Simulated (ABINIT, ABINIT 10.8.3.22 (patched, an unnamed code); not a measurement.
## K2S (Fm-3m): G0W0 on several meshes in ABINIT

How does the mesh move the gap of K2S (Fm-3m)?

Program: ABINIT 10.8.3.22 (patched build). Level of theory: PBE and many-body steps on it, plane waves. Results are calculated unless marked as measured.

**1. Set-up**

Symmetry: Fm-3m, No. 225, cubic system. The conventional cell has a = 7.391 Å, b = 7.391 Å, c = 7.391 Å, α = 90.00°, β = 90.00°, γ = 90.00°. Nearest to K lie 4 S at 3.20 Å. S has 8 K at 3.20 Å nearest. Farther neighbours and most contacts between anions are not listed.

The cell and positions come from the Crystallography Open Database and are kept as given unless a step says otherwise.

**2. Empty states on the mesh, 2×2×2 mesh, 192 bands**

This step: ABINIT 10.8.3.22 (patched build); DFT, PBE, plane waves, norm-conserving pseudopotentials.

The sums over transitions need many empty states on a uniform mesh; this step solves for them.

Contents of run.abi:

```
acell 3*1.0 Angstrom
rprim 
  -0.000000000000 3.695500000000 3.695500000000
  3.695500000000 -0.000000000000 3.695500000000
  3.695500000000 3.695500000000 -0.000000000000
ntypat 2
znucl 19 16
natom 3
typat 1 1 2
xred 
  0.250000000000 0.250000000000 0.250000000000
  0.750000000000 0.750000000000 0.750000000000
  0.000000000000 0.000000000000 0.000000000000
pp_dirpath "pseudos"
pseudos "K.upf, S.upf"
ecut 33
ngkpt 2 2 2
nshiftk 1
shiftk 0 0 0
kptopt 1
chksymbreak 0
iscf -2
irdden 1
istwfk *1
nband 192
nbdbuf 16
tolwfr 1e-09
nstep 60
prtvol 0
indata_prefix "in"
outdata_prefix "out"
tmpdata_prefix "tmp"
```

Run with:

```sh
> abinit run.abi > log
```

Numbers of over 12 decimals in the logs are rounded to 6 here.

What it wrote:

```text
.Version 10.8.3.22 of ABINIT. v10.8.2 released Aug 2026.

 Symmetries : space group Fm -3 m (#225); Bravais cF (face-center cubic)
[... echo of the input left out ...]
== DATASET  1 ==================================================================
-   mpi_nproc: 1, omp_nthreads: -1 (-1 if OMP is not activated)

--- !DatasetInfo
iteration_state: {dtset: 1, }
dimensions: {natom: 3, nkpt: 3, mband: 192, nsppol: 1, nspinor: 1, nspden: 1, mpw: 6218, }
cutoff_energies: {ecut:  33.0, pawecutdg:  -1.0, }
[...]
2.81876    2.84835    2.84835    2.84835    2.87367    2.87367    2.87367    2.88379
   2.88379    2.93826    2.93826    2.93941    2.93941    2.93941    3.04714    3.05226
 prteigrs : prtvol=0 or 1, do not print more k-points.

== END DATASET(S) ==============================================================
================================================================================

 -outvars: echo values of variables after computation  --------
            nband         192
             nkpt           3
          spgroup         225
 [... the other variables as echoed above ...]

 Calculation completed.
```

Elapsed: 1.8 min, on 1 MPI rank of Arm Neoverse V2, shared host; peak memory 0.14 GiB.

This step gave:

- gap: 2.395 eV
- k of the valence top: 0.5, 0.5, 0
- k of the conduction bottom: 0, 0, 0
- least direct gap: 2.597 eV
- k points computed: 3
- lowest point of the top converged band, above the valence top: 73.9178 eV

On this mesh the gap is 2.395 eV.

The density comes from a self-consistent run that is not shown.

**3. Screening, 2×2×2 mesh, 78 bands, screening to 114.3 eV**

The RPA dielectric matrix is built and inverted for each q.

This step: RPA screening on PBE, plane waves, norm-conserving pseudopotentials.

Changes to run.abi since step 2:

```diff
@@ -21,10 +21,11 @@
 chksymbreak 0
-iscf -2
-irdden 1
 istwfk *1
-nband 192
-nbdbuf 16
-tolwfr 1e-09
-nstep 60
-prtvol 0
+occopt 1
+irdwfk 1
+optdriver 3
+nband 78
+ecuteps 4.2
+inclvkb 2
+awtr 1
+symchi 1
 indata_prefix "in"
```

Run with:

```sh
> abinit run.abi > log
```

What it wrote:

```text
.Version 10.8.3.22 of ABINIT. v10.8.2 released Aug 2026.

 Symmetries : space group Fm -3 m (#225); Bravais cF (face-center cubic)
[... echo of the input left out ...]
== DATASET  1 ==================================================================
-   mpi_nproc: 1, omp_nthreads: -1 (-1 if OMP is not activated)

--- !DatasetInfo
iteration_state: {dtset: 1, }
dimensions: {natom: 3, nkpt: 3, mband: 78, nsppol: 1, nspinor: 1, nspden: 1, mpw: 6218, }
cutoff_energies: {ecut:  33.0, pawecutdg:  -1.0, }
electrons: {nelect:   2.40000000E+01, charge:   0.00000000E+00, occopt:   1.00000000E+00, tsmear:   1.00000000E-02, }

 SCREENING: Calculation of the susceptibility and dielectric matrices

 Based on a program developped by R.W. Godby, V. Olevano, G. Onida, and L. Reining.
 Incorporated in ABINIT by V. Olevano, G.-M. Rignanese, and M. Torrent.
.Using double precision arithmetic ; gwpc =  8

[... cell and pseudopotentials left out ...]
--------------------------------------------------------------------------------

 ==== K-mesh for the wavefunctions ====
 Number of points in the irreducible wedge :     3
[... list of points left out ...]
 Together with 48 symmetry operations and time-reversal symmetry
 yields     8 points in the full Brillouin Zone.

 ==== Q-mesh for the screening function ====
 Number of points in the irreducible wedge :     3
[... list of points left out ...]
 Together with 48 symmetry operations and time-reversal symmetry
 yields     8 points in the full Brillouin Zone.

 setmesh: FFT mesh size selected  =    36x   36x   36
          total number of points  =        46656

 vcoul_init : cutoff-mode = AUXILIARY_FUNCTION
 q-points for optical limit:   1
     1)      0.000010    0.000020    0.000030

- screening: taking advantage of time-reversal symmetry
- Maximum band index for partially occupied states nbvw = 12
- Remaining bands to be divided among processors   nbcw = 66
- Number of bands treated by each node ~66

 Number of electrons calculated from density =   24.0000; Expected =   24.0000
 average of density, n =  0.035234
 r_s =    1.8923
 omega_plasma =   18.1067 [eV]

 calculating chi0 at frequencies [eV] :
  1    0.000000E+00    0.000000E+00
  2    0.000000E+00    1.810665E+01

--------------------------------------------------------------------------------
  q-point number  1        q = ( 0.000000, 0.000000, 0.000000) [r.l.u.]
--------------------------------------------------------------------------------
[... chi0 elements left out ...]
 For q-point:  0.000010 0.000020 0.000030
  dielectric constant =   3.4050
  dielectric constant without local fields =   4.1721

  Average fulfillment of the sum rule on Im[epsilon] for q-point    1 :     57.35  [%]
[... wings left out ...]
  q-point number  2        q = ( 0.500000, 0.000000, 0.000000) [r.l.u.]
--------------------------------------------------------------------------------
[... chi0 elements left out ...]
  Average fulfillment of the sum rule on Im[epsilon] for q-point    2 :     64.40  [%]

 [... 1 further q-points ...]
```

Wall time 12 s (1 MPI rank); peak memory 0.29 GiB.

This step gave:

```
ε∞ with local fields, on this mesh, along the program's q direction : 3.405
the same without local fields                                       : 4.172
plasma frequency                                                    : 18.11 eV
plane waves in the screening matrix                                 : 283
```

Local fields lower ε∞ by 18 %. On a Γ-centred mesh this coarse the value itself is usually too large, while a short band sum pulls it down.

**4. 2×2×2**

The self-energy is evaluated for the states that the input lists, and the levels follow from it, in one-shot runs by the linearised quasiparticle equation.

This step: G0W0 on PBE, plane waves, norm-conserving pseudopotentials.

Changes to run.abi since step 3:

```diff
@@ -24,8 +24,17 @@
 irdwfk 1
-optdriver 3
+optdriver 4
 nband 78
+gwcalctyp 0
+ecutsigx 33
+symsigma 1
+nkptgw 2
+kptgw 
+  0.5000000000 0.5000000000 0.0000000000
+  0.0000000000 0.0000000000 0.0000000000
+bdgw 
+  11 14
+  10 15
 ecuteps 4.2
-inclvkb 2
-awtr 1
-symchi 1
+irdscr 1
+ppmodel 1
 indata_prefix "in"
```

Run with:

```sh
> abinit run.abi > log
```

What it wrote:

```text
.Version 10.8.3.22 of ABINIT. v10.8.2 released Aug 2026.

 Symmetries : space group Fm -3 m (#225); Bravais cF (face-center cubic)
[... echo of the input left out ...]
== DATASET  1 ==================================================================
-   mpi_nproc: 1, omp_nthreads: -1 (-1 if OMP is not activated)

--- !DatasetInfo
iteration_state: {dtset: 1, }
dimensions: {natom: 3, nkpt: 3, mband: 78, nsppol: 1, nspinor: 1, nspden: 1, mpw: 6218, }
cutoff_energies: {ecut:  33.0, pawecutdg:  -1.0, }
electrons: {nelect:   2.40000000E+01, charge:   0.00000000E+00, occopt:   1.00000000E+00, tsmear:   1.00000000E-02, }

 SIGMA: Calculation of the GW corrections

 Based on a program developped by R.W. Godby, V. Olevano, G. Onida, and L. Reining.
 Incorporated in ABINIT by V. Olevano, G.-M. Rignanese, and M. Torrent.
.Using double precision arithmetic ; gwpc =  8

[... cell and pseudopotentials left out ...]
--------------------------------------------------------------------------------

 ==== K-mesh for the wavefunctions ====
 Number of points in the irreducible wedge :     3
[... list of points left out ...]
 Together with 48 symmetry operations and time-reversal symmetry
 yields     8 points in the full Brillouin Zone.

 ==== Q-mesh for screening function ====
 Number of points in the irreducible wedge :     3
[... list of points left out ...]
 Together with 48 symmetry operations and time-reversal symmetry
 yields     8 points in the full Brillouin Zone.

 vcoul_init : cutoff-mode = AUXILIARY_FUNCTION
 q-points for optical limit:   1
     1)      0.000010    0.000020    0.000030
 setmesh: FFT mesh size selected  =    54x   54x   54
          total number of points  =       157464

 Number of electrons calculated from density =   24.0000; Expected =   24.0000
 average of density, n =  0.035234
 r_s =    1.8923
 omega_plasma =   18.1067 [eV]

 === KS Band Gaps ===
  >>>> For spin  1
   Minimum direct gap =   2.5968 [eV], located at k-point      :   0.0000  0.0000  0.0000
   Fundamental gap    =   2.3953 [eV], Top of valence bands at :   0.5000  0.5000  0.0000
                                       Bottom of conduction at :   0.0000  0.0000  0.0000
 SIGMA fundamental parameters:
 PLASMON POLE MODEL  1
 number of plane-waves for SigmaX                 6183
 number of plane-waves for SigmaC and W            283
 number of plane-waves for wavefunctions          6183
 number of bands                                    78
 number of independent spin polarizations            1
 number of spinorial components                      1
 number of k-points in IBZ                           3
 number of q-points in IBZ                           3
 number of symmetry operations                      48
 number of k-points in BZ                            8
 number of q-points in BZ                            8
 number of frequencies for dSigma/dE                 9
 frequency step for dSigma/dE [eV]                0.25
 number of omega for Sigma on real axis              0
 max omega for Sigma on real axis  [eV]           0.00
 zcut for avoiding poles [eV]                     0.10

 EPSILON^-1 parameters (SCR file):
 dimension of the eps^-1 matrix on file            283
 dimension of the eps^-1 matrix used               283
 number of plane-waves for wavefunctions          6183
 number of bands                                    78
 number of q-points in IBZ                           3
 number of frequencies                               2
 number of real frequencies                          1
 number of imag frequencies                          1

 matrix elements of self-energy operator (all in [eV])

 Perturbative Calculation

--- !SelfEnergy_ee
iteration_state: {dtset: 1, }
kpoint     : [   0.500,    0.500,    0.000, ]
spin       : 1
KS_gap     :    3.516
QP_gap     :    4.869
Delta_QP_KS:    1.353
data: !SigmaeeData |
     Band     E0 <VxcDFT>   SigX SigC(E0)      Z dSigC/dE  Sig(E)    E-E0       E
       11   1.680 -12.042 -15.038   1.995   0.786  -0.271 -12.829  -0.787   0.893
       12   1.680 -12.042 -15.038   1.995   0.786  -0.271 -12.829  -0.787   0.893
       13   5.196  -5.893  -2.507  -2.716   0.846  -0.182  -5.327   0.567   5.763
       14   6.983  -8.456  -3.827  -2.925   0.837  -0.195  -7.030   1.426   8.408

--- !SelfEnergy_ee
iteration_state: {dtset: 1, }
kpoint     : [   0.000,    0.000,    0.000, ]
spin       : 1
KS_gap     :    2.597
QP_gap     :    3.940
Delta_QP_KS:    1.343
data: !SigmaeeData |
     Band     E0 <VxcDFT>   SigX SigC(E0)      Z dSigC/dE  Sig(E)    E-E0       E
       10   1.479 -11.640 -14.598   1.975   0.787  -0.270 -12.414  -0.774   0.705
       11   1.479 -11.640 -14.598   1.975   0.787  -0.270 -12.414  -0.774   0.705
       12   1.479 -11.640 -14.598   1.975   0.787  -0.270 -12.414  -0.774   0.705
       13   4.075  -6.259  -2.801  -2.782   0.842  -0.187  -5.690   0.569   4.645
       14   7.147  -8.988  -4.067  -2.881   0.836  -0.196  -7.282   1.705   8.853
       15   7.147  -8.988  -4.067  -2.881   0.836  -0.196  -7.282   1.705   8.853

== END DATASET(S) ==============================================================
================================================================================

 -outvars: echo values of variables after computation  --------
           etotal      0.0000000000E+00
            nband          78
             nkpt           3
          spgroup         225
 [... the other variables as echoed above ...]

 Calculation completed.
```

Run time: 11 s. Hardware: 1 MPI rank; peak memory 0.31 GiB.

Numbers from this step:

```yaml
g0w0_gap_on_the_points_computed: 3.752 eV
starting_gap_on_the_mesh: 2.395 eV
k_of_the_valence_top: 0.5, 0.5, 0
k_of_the_conduction_bottom: 0, 0, 0
z_at_the_valence_top: 0.786
z_at_the_conduction_bottom: 0.842
least_direct_g0w0_gap_on_the_computed_points: 3.940 eV
```

The gap on the mesh goes from 2.40 eV to 3.75 eV, a correction of +1.36 eV.

**5. Empty states on the mesh, 4×4×4 mesh, 84 bands**

This step: DFT, PBE, plane waves, norm-conserving pseudopotentials.

Changes to run.abi since step 4:

```diff
@@ -16,3 +16,3 @@
 ecut 33
-ngkpt 2 2 2
+ngkpt 4 4 4
 nshiftk 1
@@ -21,20 +21,10 @@
 chksymbreak 0
+iscf -2
+irdden 1
 istwfk *1
-occopt 1
-irdwfk 1
-optdriver 4
-nband 78
-gwcalctyp 0
-ecutsigx 33
-symsigma 1
-nkptgw 2
-kptgw 
-  0.5000000000 0.5000000000 0.0000000000
-  0.0000000000 0.0000000000 0.0000000000
-bdgw 
-  11 14
-  10 15
-ecuteps 4.2
-irdscr 1
-ppmodel 1
+nband 84
+nbdbuf 6
+tolwfr 1e-09
+nstep 60
+prtvol 0
 indata_prefix "in"
```

Run with:

```sh
> abinit run.abi > log
```

What it wrote:

```text
.Version 10.8.3.22 of ABINIT. v10.8.2 released Aug 2026.

 Symmetries : space group Fm -3 m (#225); Bravais cF (face-center cubic)
[... echo of the input left out ...]
== DATASET  1 ==================================================================
-   mpi_nproc: 1, omp_nthreads: -1 (-1 if OMP is not activated)

--- !DatasetInfo
iteration_state: {dtset: 1, }
dimensions: {natom: 3, nkpt: 8, mband: 84, nsppol: 1, nspinor: 1, nspden: 1, mpw: 6218, }
cutoff_energies: {ecut:  33.0, pawecutdg:  -1.0, }
[...]
1.23358    1.23358    1.23358    1.29179    1.29179    1.29179    1.38494    1.38494
   1.38494    1.40669    1.40669    1.44158    1.44158    1.45274    1.56431    1.56431
   1.56436    1.57628    1.57628    1.57695
 prteigrs : prtvol=0 or 1, do not print more k-points.

== END DATASET(S) ==============================================================
================================================================================

 -outvars: echo values of variables after computation  --------
            nband          84
             nkpt           8
          spgroup         225
 [... the other variables as echoed above ...]

 Calculation completed.
```

It took 86 s on 1 MPI rank; peak memory 0.14 GiB.

This step gave:

- gap: 2.395 eV
- k of the valence top: 0.5, 0.5, 0
- k of the conduction bottom: 0, 0, 0
- least direct gap: 2.597 eV
- k points computed: 8
- lowest point of the top converged band, above the valence top: 37.37 eV

On this mesh the gap is 2.395 eV.

[end of part 1 of 2]

[Paths, hosts, dates, memory and timing lines, banners, echoed tables and standing remarks are left out of the program output.]

[Logs are printed without paths, hosts, clocks, repeated set-up lines and the standing remarks that a program may print on its own settings, such as how far it seeks lower states.]

[Runs of the session that timed out or met a known fault of the program may be left out.]

[Hosts, paths, dates, database ids (printed as entryN), source tags and the programs' standing remarks are cut or masked in the printed files.]

[G0W0 gaps are taken among the corrected bands and points alone; a level outside them can change the order at an edge.]

[Where the unnamed code stands beside ABINIT at settings called matched, ABINIT's density can come from a denser mesh and the files from another edition; pairs whose starting gaps differed by over 0.03 eV were left out, so agreement reads better than it is.]
